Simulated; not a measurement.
# K2SO4 (Cmcm): V_K (site 2), q = +1, part 2 of 2

Aim: the structure, spin and electronic states of V_K (site 2) in K2SO4 (Cmcm) with charge +1. The model is a cell of 56 host atoms with 1 K taken out.

Plane-wave PAW DFT, PBEsol; relaxation and single points of a defect supercell at fixed charge in a uniform background.

So far: The starting structure; Relaxation, PBEsol.

## 2. Relaxation, PBEsol (continued)

Level of this step: plane-wave PAW DFT, PBEsol; relaxation of all atoms of a defect supercell at fixed charge in a uniform background.

Step by step:

| step | energy less that of the first step (eV) | largest force component (eV/Å) |
| --- | --- | --- |
| 1 | 0.0000 | 5.6768 |
| 2 | -1.0892 | 3.9722 |
| 3 | -1.8457 | 0.4686 |
| 4 | -1.8881 | 0.0514 |
| 5 | -1.8818 | 0.1246 |
| 6 | -1.8929 | 0.0217 |
| 7 | -1.8952 | 0.0645 |
| 8 | -1.8958 | 0.0407 |
| 9 | -1.8965 | 0.0294 |
| 10 | -1.8966 | 0.0477 |
| 11 | -1.8969 | 0.0096 |
| 12 | -1.8969 | 0.0096 |

Relaxation step 5 was tried and not accepted.

The atoms that moved most (Å, from the sites as typed, ahead of the random displacement, the mean shift of all atoms taken out):

| atom | dx | dy | dz | length |
| --- | --- | --- | --- | --- |
| O47 | -0.012 | 0.031 | 0.368 | 0.369 |
| K14 | -0.334 | -0.112 | -0.026 | 0.353 |
| O49 | -0.028 | 0.016 | -0.350 | 0.351 |
| O29 | 0.337 | -0.088 | -0.013 | 0.349 |
| O33 | -0.213 | 0.180 | -0.183 | 0.334 |
| O36 | -0.319 | 0.003 | 0.014 | 0.319 |
| O24 | 0.249 | 0.190 | -0.004 | 0.313 |
| O34 | -0.218 | -0.059 | 0.199 | 0.301 |

The largest force component ends at 0.0096 eV/Å, within the tolerance of 0.02 eV/Å. The energy fell by 1.90 eV, counted from the randomly displaced start.

Neighbours of the ideal centre at the end:

| atom | distance (Å) |
| --- | --- |
| O33 | 2.946 |
| O25 | 3.033 |
| O41 | 3.038 |
| O54 | 3.059 |
| O43 | 3.117 |
| O55 | 3.131 |
| O26 | 3.152 |
| S19 | 3.391 |
| S17 | 3.435 |

## 3. Levels and charges at this geometry

The relaxed structure is kept and the sampling changed to a 2×2×2 shifted mesh. This run also reports how far each state near the gap is spread.

The sampling is now a 2×2×2 shifted mesh.

Contents of qp1.point/input.yaml:

```yaml
crystal:
  checkpoint: "../qp1.relax_smeared.run"
  host: checkpoint
total_charge: 1
basis:
  ecutwfc: 420
  xc_grid: 2
hamiltonian:
  xc: pbesol
kpoints:
  mp_grid: { grid: [2, 2, 2], shift: [0.5, 0.5, 0.5] }
scf:
  occupations: { method: fermi_dirac, width: 0.01 }
  max_iter: 100
output:
  forces: true
  eigenvalues: true
  charged_corrections:
    epsilon: [2.29, 2.31, 2.28]
    static_epsilon: [[24.79, 0.0, 0.03], [0.0, 5.68, 0.0], [0.03, 0.0, 6.17]]
    defect_position: [0.564869, 0.244619, 0.767043]
  eigenstates: { localisation: true }
  populations: true
  band_densities: [{ bands: [v1, v1] }, { bands: [c1, c1] }]
  write_density: true
  write_potential: true
  volumetric_format: npy
  elf: true
checkpoint:
  read: "../qp1.relax_smeared.run"
  write: "../qp1.point.run"
  compress: false
  write_wavefunctions: false
  write_every: 100000
```

The run is started by

```console
$ dft run input.yaml --threads 4 --pin off --max-ram 7536MiB --backend cpu --events-out ev --progress --plain --runs-dir out
```

Numbers of over 12 decimals in the logs are rounded to 6 here.

Output:

```text
[...]
crystal.checkpoint: the structure is that of <dir>, a `relax` run, at its step 12: its result, under pbesol at a charge of 1 e; 55 atoms read, 0 with a starting moment; crystal.structure_sha256 for this input is
[...]
Crystal: 55 atoms, lattice volume = 918.986 Å³
Basis set: ecut = 420 eV, 17985 PW (Γ), exchange–correlation on 180×144×160 points (8 copies of the dense FFT grid, shifted against one another)
Bands: 242, of which v1, the nominal top of the filled ones, is band 187 counted from 1 (186 counted from 0)
Symmetry: 1 space group operations
[...]
k-points: 4 of 8 (time reversal used)
[...]
SCF iter  23: F=-47792.065031 eV  HF=-47792.065031 eV  |F-HF|=6.39e-8  |Δ(HF+E_count)|=   3.16e-9  Δρ=2.37e-6  dr2=7.27e-8  ethr=2.67e-11  ⟨swp⟩=10.0  Hψ=5725  notcnv=0
SCF 1 converged in 23 iterations: F = -47792.065031 eV  dr2 = 7.27e-8
[...]
WARN: The input density's exchange-correlation potential varies sharply where the density is thin. Do not read a vacuum level from v_tot or v_xc, or from such a field of the output density. [...]
SCF converged after 23 iterations
Free energy (F): -47792.065031 eV
[...]
Internal energy: -47792.037348 eV  (E = F + TS)
E sigma→0 (E₀):  -47792.051189 eV
Entropy (-TS):   -0.027683 eV (-0.503 meV/atom)
Fermi energy:    2.603092 eV
[...]
--- Forces (eV/Å), atoms counted from 1 ---
  atom   1  K     -0.00982792     0.00432720    -0.00980757
  atom   2  K      0.00389036    -0.00093463     0.00146887
  [... 14 atoms left out ...]
  atom  17  S      0.03411488    -0.03590396    -0.03416225
  [... 1 atom left out ...]
  atom  19  S     -0.02551005    -0.07763182     0.00812853
  [... 5 atoms left out ...]
  atom  25  O     -0.02027130     0.01025622     0.00397255
  atom  26  O     -0.02694452     0.03906788    -0.00492641
  [... 4 atoms left out ...]
  atom  31  O      0.01333446    -0.02886048    -0.01038644
  [... 1 atom left out ...]
  atom  33  O      0.01900740    -0.01308512    -0.01623788
  [... 7 atoms left out ...]
  atom  41  O     -0.01332241     0.00842781     0.01792935
  [... 1 atom left out ...]
  atom  43  O     -0.00368779     0.01845740     0.00389694
  [... 10 atoms left out ...]
  atom  54  O      0.01156160     0.02074408    -0.00838077
  atom  55  O     -0.02674208     0.03192985    -0.00427417
  max |Σ_I F_I| component: 1.49e-4 eV/Å
--- Charged-cell corrections in eV (Makov–Payne, q = +1.000 e, ε = [2.290, 2.310, 2.280] of the electrons, [[24.790, 0.000, 0.030], [0.000, 5.680, 0.000], [0.030, 0.000, 6.170]] with the ions) ---
[...]
F Makov-Payne    = n/a  (the rows are of the electrons' constant alone; dft place-levels tells what screens the charge)
[...]
--- Band table (eV) ---
[...]
[... further k-points left out ...]
--- Löwdin populations: 55 sites ---
  site symbol       q [e]
     0      K      8.1851
     1      K      8.1787
  [... 14 atoms left out ...]
    16      S      3.5595
  [... 1 atom left out ...]
    18      S      3.5539
  [... 5 atoms left out ...]
    24      O      6.8014
    25      O      6.8021
  [... 4 atoms left out ...]
    30      O      6.8234
  [... 1 atom left out ...]
    32      O      6.7611
  [... 7 atoms left out ...]
    40      O      6.7996
  [... 1 atom left out ...]
    42      O      6.8022
  [... 10 atoms left out ...]
    53      O      6.8011
    54      O      6.7965
  spilling = 0.013629 (of n_electrons = 374.000000)
--- Band densities, each state counted as filled ---
  window                                       electrons  max residual (eV)  cut levels
  bands: [v1, v1]                               2.000000             3.3e-9           0
  bands: [c1, c1]                               2.000000             3.4e-8           0
```

Run time: 1.8 min. Hardware: 4 threads of Arm Neoverse V1, shared host; peak memory 4 GiB; 6.7 min of CPU time.

Under PBEsol at a 2×2×2 shifted mesh the largest force component on this structure is 0.16 eV/Å, so it isn't at rest in these settings.

From eigenstates.tsv, first k-point; energies on the run's zero. The participation number counts the atoms that a state is spread over, of 55; bands count from 0.

| spin | band | energy (eV) | occupation | participation | largest share on | share |
| --- | --- | --- | --- | --- | --- | --- |
| both | 181 | 2.499 | 2.00 | 21.4 | O24 | 0.10 |
| both | 182 | 2.527 | 2.00 | 26.7 | O29 | 0.07 |
| both | 183 | 2.533 | 2.00 | 18.5 | O34 | 0.11 |
| both | 184 | 2.552 | 1.99 | 23.9 | O34 | 0.10 |
| both | 185 | 2.567 | 1.95 | 25.0 | O34 | 0.08 |
| both | 186 | 2.590 | 1.57 | 24.8 | O52 | 0.08 |
| both | 187 | 2.627 | 0.16 | 26.0 | O34 | 0.07 |
| both | 188 | 8.215 | 0.00 | 50.8 | K4 | 0.03 |
| both | 189 | 9.600 | 0.00 | 45.2 | K6 | 0.04 |
| both | 190 | 9.643 | 0.00 | 45.5 | K5 | 0.05 |
| both | 191 | 9.927 | 0.00 | 46.8 | K4 | 0.04 |

Löwdin populations of the atoms near the centre, and their excess over far atoms of the same element, which can also hold differences between inequivalent host sites (the log counts sites from 0):

| atom | distance from the centre (Å) | electrons | excess |
| --- | --- | --- | --- |
| O33 | 2.95 | 6.761 | -0.045 |
| O25 | 3.03 | 6.801 | -0.004 |
| O41 | 3.04 | 6.800 | -0.006 |
| O54 | 3.06 | 6.801 | -0.005 |
| O43 | 3.12 | 6.802 | -0.004 |
| O55 | 3.13 | 6.796 | -0.009 |
| O26 | 3.15 | 6.802 | -0.004 |
| S19 | 3.39 | 3.554 | -0.018 |

Electrostatic potential energy in the ab plane at fractional z = 0.767, through the centre, with atoms of K and O within 0.45 Å of it. With pseudopotentials it is smooth inside the atoms' cores, unlike the true potential.

Values in eV, 13 rows by 16 columns, each cell a mean:
```
  9   9   8   8   8   7   8   9   9   7   6   8   3   4   8   9
  8   9   9   8   7   2   0   6   8   4 -13  -7   6   7   8   8
  2   7   9   9   7  -8 -29  -9   6   5 -20 -31  -4   8   8   4
-24  -5   8   9   8   1 -26 -25   3   7   1 -18  -6   7   7  -3
-22 -21   5   9   9   7   1  -5   4   8   8   6   5   7   8   3
  3  -2   5   7 -13   1   8   7   7   8   4   7   8   8   9   8
  8   7   7   8 -13 -21   9   9   9   9   6   4   9   8   7   8
  8   9   8   7   7   5   9  10  10   9   9   9   9   6   1   3
  5   8   7   1  -4   5   9  10  10  10   9   9   9   7  -3  -8
  4   8   7  -5 -31 -16   6   9  10  10   9   9  10   9   5   0
  6   8   9   4 -22 -28   1   9  10  10  10   9   9   8   8   7
  8   8   8   8   4  -3   4   8  10  10  10   9   9   7   7   9
  9   8   8   8   9   7   8   9  10   9   9  10   8   8   8  10
```
Columns run along a (12.6 Å; values clipped at the 3rd and 97th percentile), rows up along b (9.8 Å). Atoms in or near the plane, at fractional coordinates: K at (0.01, 0.68), K at (0.43, 0.75), K at (0.29, 0.22), K at (0.72, 0.79), O at (0.28, 0.51).

ELF in the ab plane at fractional z = 0.767, through the centre, with atoms of K and O within 0.45 Å of it. It is the smooth field of the valence electrons, not physical close to the nuclei.

Ten even steps from '0' (0.00) to '9' (0.87), each cell a mean:
```
022100366410000000000000015899730000
146520013100000000000135311689973000
036763100001354100000379972158885100
003676300004899740000389998313563000
310144310015999995000279989830110013
985101100003898899400038999972000048
999710000001599999610003799973000159
999961001110048999610010146741000038
999982025653102677400254200100000015
589982048998610012001588741000000001
024541048999961000001589985100010000
000000027988985100000479998400000000
000000004899997200000147888510000000
000000000368997300000013566410024320
000000001013566310000000122100158874
300000147641012100000000000000048997
510000169998410000000000000000015898
510000169989961000000000000123200367
200000038978994000000000000257751013
000011004999996100000000000158986300
000245310389995100000000000026899730
000267752014652000000000011101588851
000037885200000000000000135531135641
000014787410000000000000037886201110
```
Columns run along a (12.6 Å), rows up along b (9.8 Å). Atoms in or near the plane, at fractional coordinates: K at (0.01, 0.68), K at (0.43, 0.75), K at (0.29, 0.22), K at (0.72, 0.79), O at (0.28, 0.51).

Valence density in the ab plane at fractional z = 0.767, through the centre, with atoms of K and O within 0.45 Å of it. It is the smooth field of the valence electrons, not physical close to the nuclei.

Ten steps, logarithmic in the rise over the least value, from '0' (0.0 e/Å³) to '9' (5.2 e/Å³), each cell a mean:
```
112112233210000000000000012566531111
122321111111110000001123222456642100
123332110112333110001246653245542100
112332110013566531001257886422332111
322222100013688863100247998631111123
654211100002589986310126898742000135
887521000001368987410013577642000146
888741111110136776421111234432000135
688752122332112444311222211111000013
356642124665311111111244431100000001
123332125798631000001246653100010000
001111124799852100000135664210011000
000000012578863100000023554211111110
000000001245653100000001233211123321
100000011122332100000000111110134553
310000124442111000000000000000124665
421000146776410000000000000000013565
321000147898741000000000000011112344
211000136899863000000000000123332122
000111113689874100000000000124553211
001122211356763100000000000123555320
001133432123332100000000001112355421
000124443110111000000000012222233321
111123443210000000000000012444322111
```
Columns run along a (12.6 Å), rows up along b (9.8 Å). Atoms in or near the plane, at fractional coordinates: K at (0.01, 0.68), K at (0.43, 0.75), K at (0.29, 0.22), K at (0.72, 0.79), O at (0.28, 0.51).

## 4. Summary of results

| Quantity | Value |
| --- | --- |
| charge | +1 |
| total moment | none, the run has no spin polarisation |
| energy over the lowest state of this charge, uncorrected | 0.06 eV |
| energy gained in the first finished relaxation of this state as set up | 1.90 eV, from the randomly displaced start |
| largest displacement from the ideal sites | 0.37 Å |
| atoms nearest to the centre | O 2.95, O 3.03, O 3.04, O 3.06, O 3.12, O 3.13, O 3.15 Å |
| states at the filling edge | filled in part |

**Reading.** At charge +1 the cell relaxes by 1.90 eV from its start (a figure that depends in part on that start) in its first finished relaxation; after the last one (PBEsol) atoms stand up to 0.37 Å from the ideal sites. Another run of this charge, with another spin or start, lies 0.06 eV lower under PBEsol at a 2×2×2 shifted mesh, a margin that sampling or further relaxation can turn. The energy fell by 1.897 eV from the randomly displaced start; against the sites as typed, O47 ends farthest off, by 0.37 Å, once the mean shift is taken out. Atoms in the farther half of the cell moved by 0.10 Å (median): the host may distort by itself, the coarse k-points may move its atoms, or the cell is too small for the defect's strain, so these moves and energies may not be those of an isolated defect. Under PBEsol at a 2×2×2 shifted mesh, some levels at the filling edge are filled in part, under a smearing of 0.01 eV. Fixed occupations did not converge here, and a width of 0.01 eV did. Keep in mind: PBEsol makes the gap too small and tends to spread out bound carriers; force components of up to 0.16 eV/Å remain in a run at the final settings.

[Logs are printed without paths, hosts, clocks, repeated set-up lines and the standing remarks that a program may print on its own settings, such as how far it seeks lower states.]

[Hosts, paths, dates, database ids (printed as entryN), source tags and the programs' standing remarks are cut or masked in the printed files.]

[A defect's name tells the site on which it was built; relaxed atoms can leave that site.]

[For some hosts the program warned that the k-mesh of the response run may be too coarse for force constants and the static dielectric constant; such warnings are not shown here.]
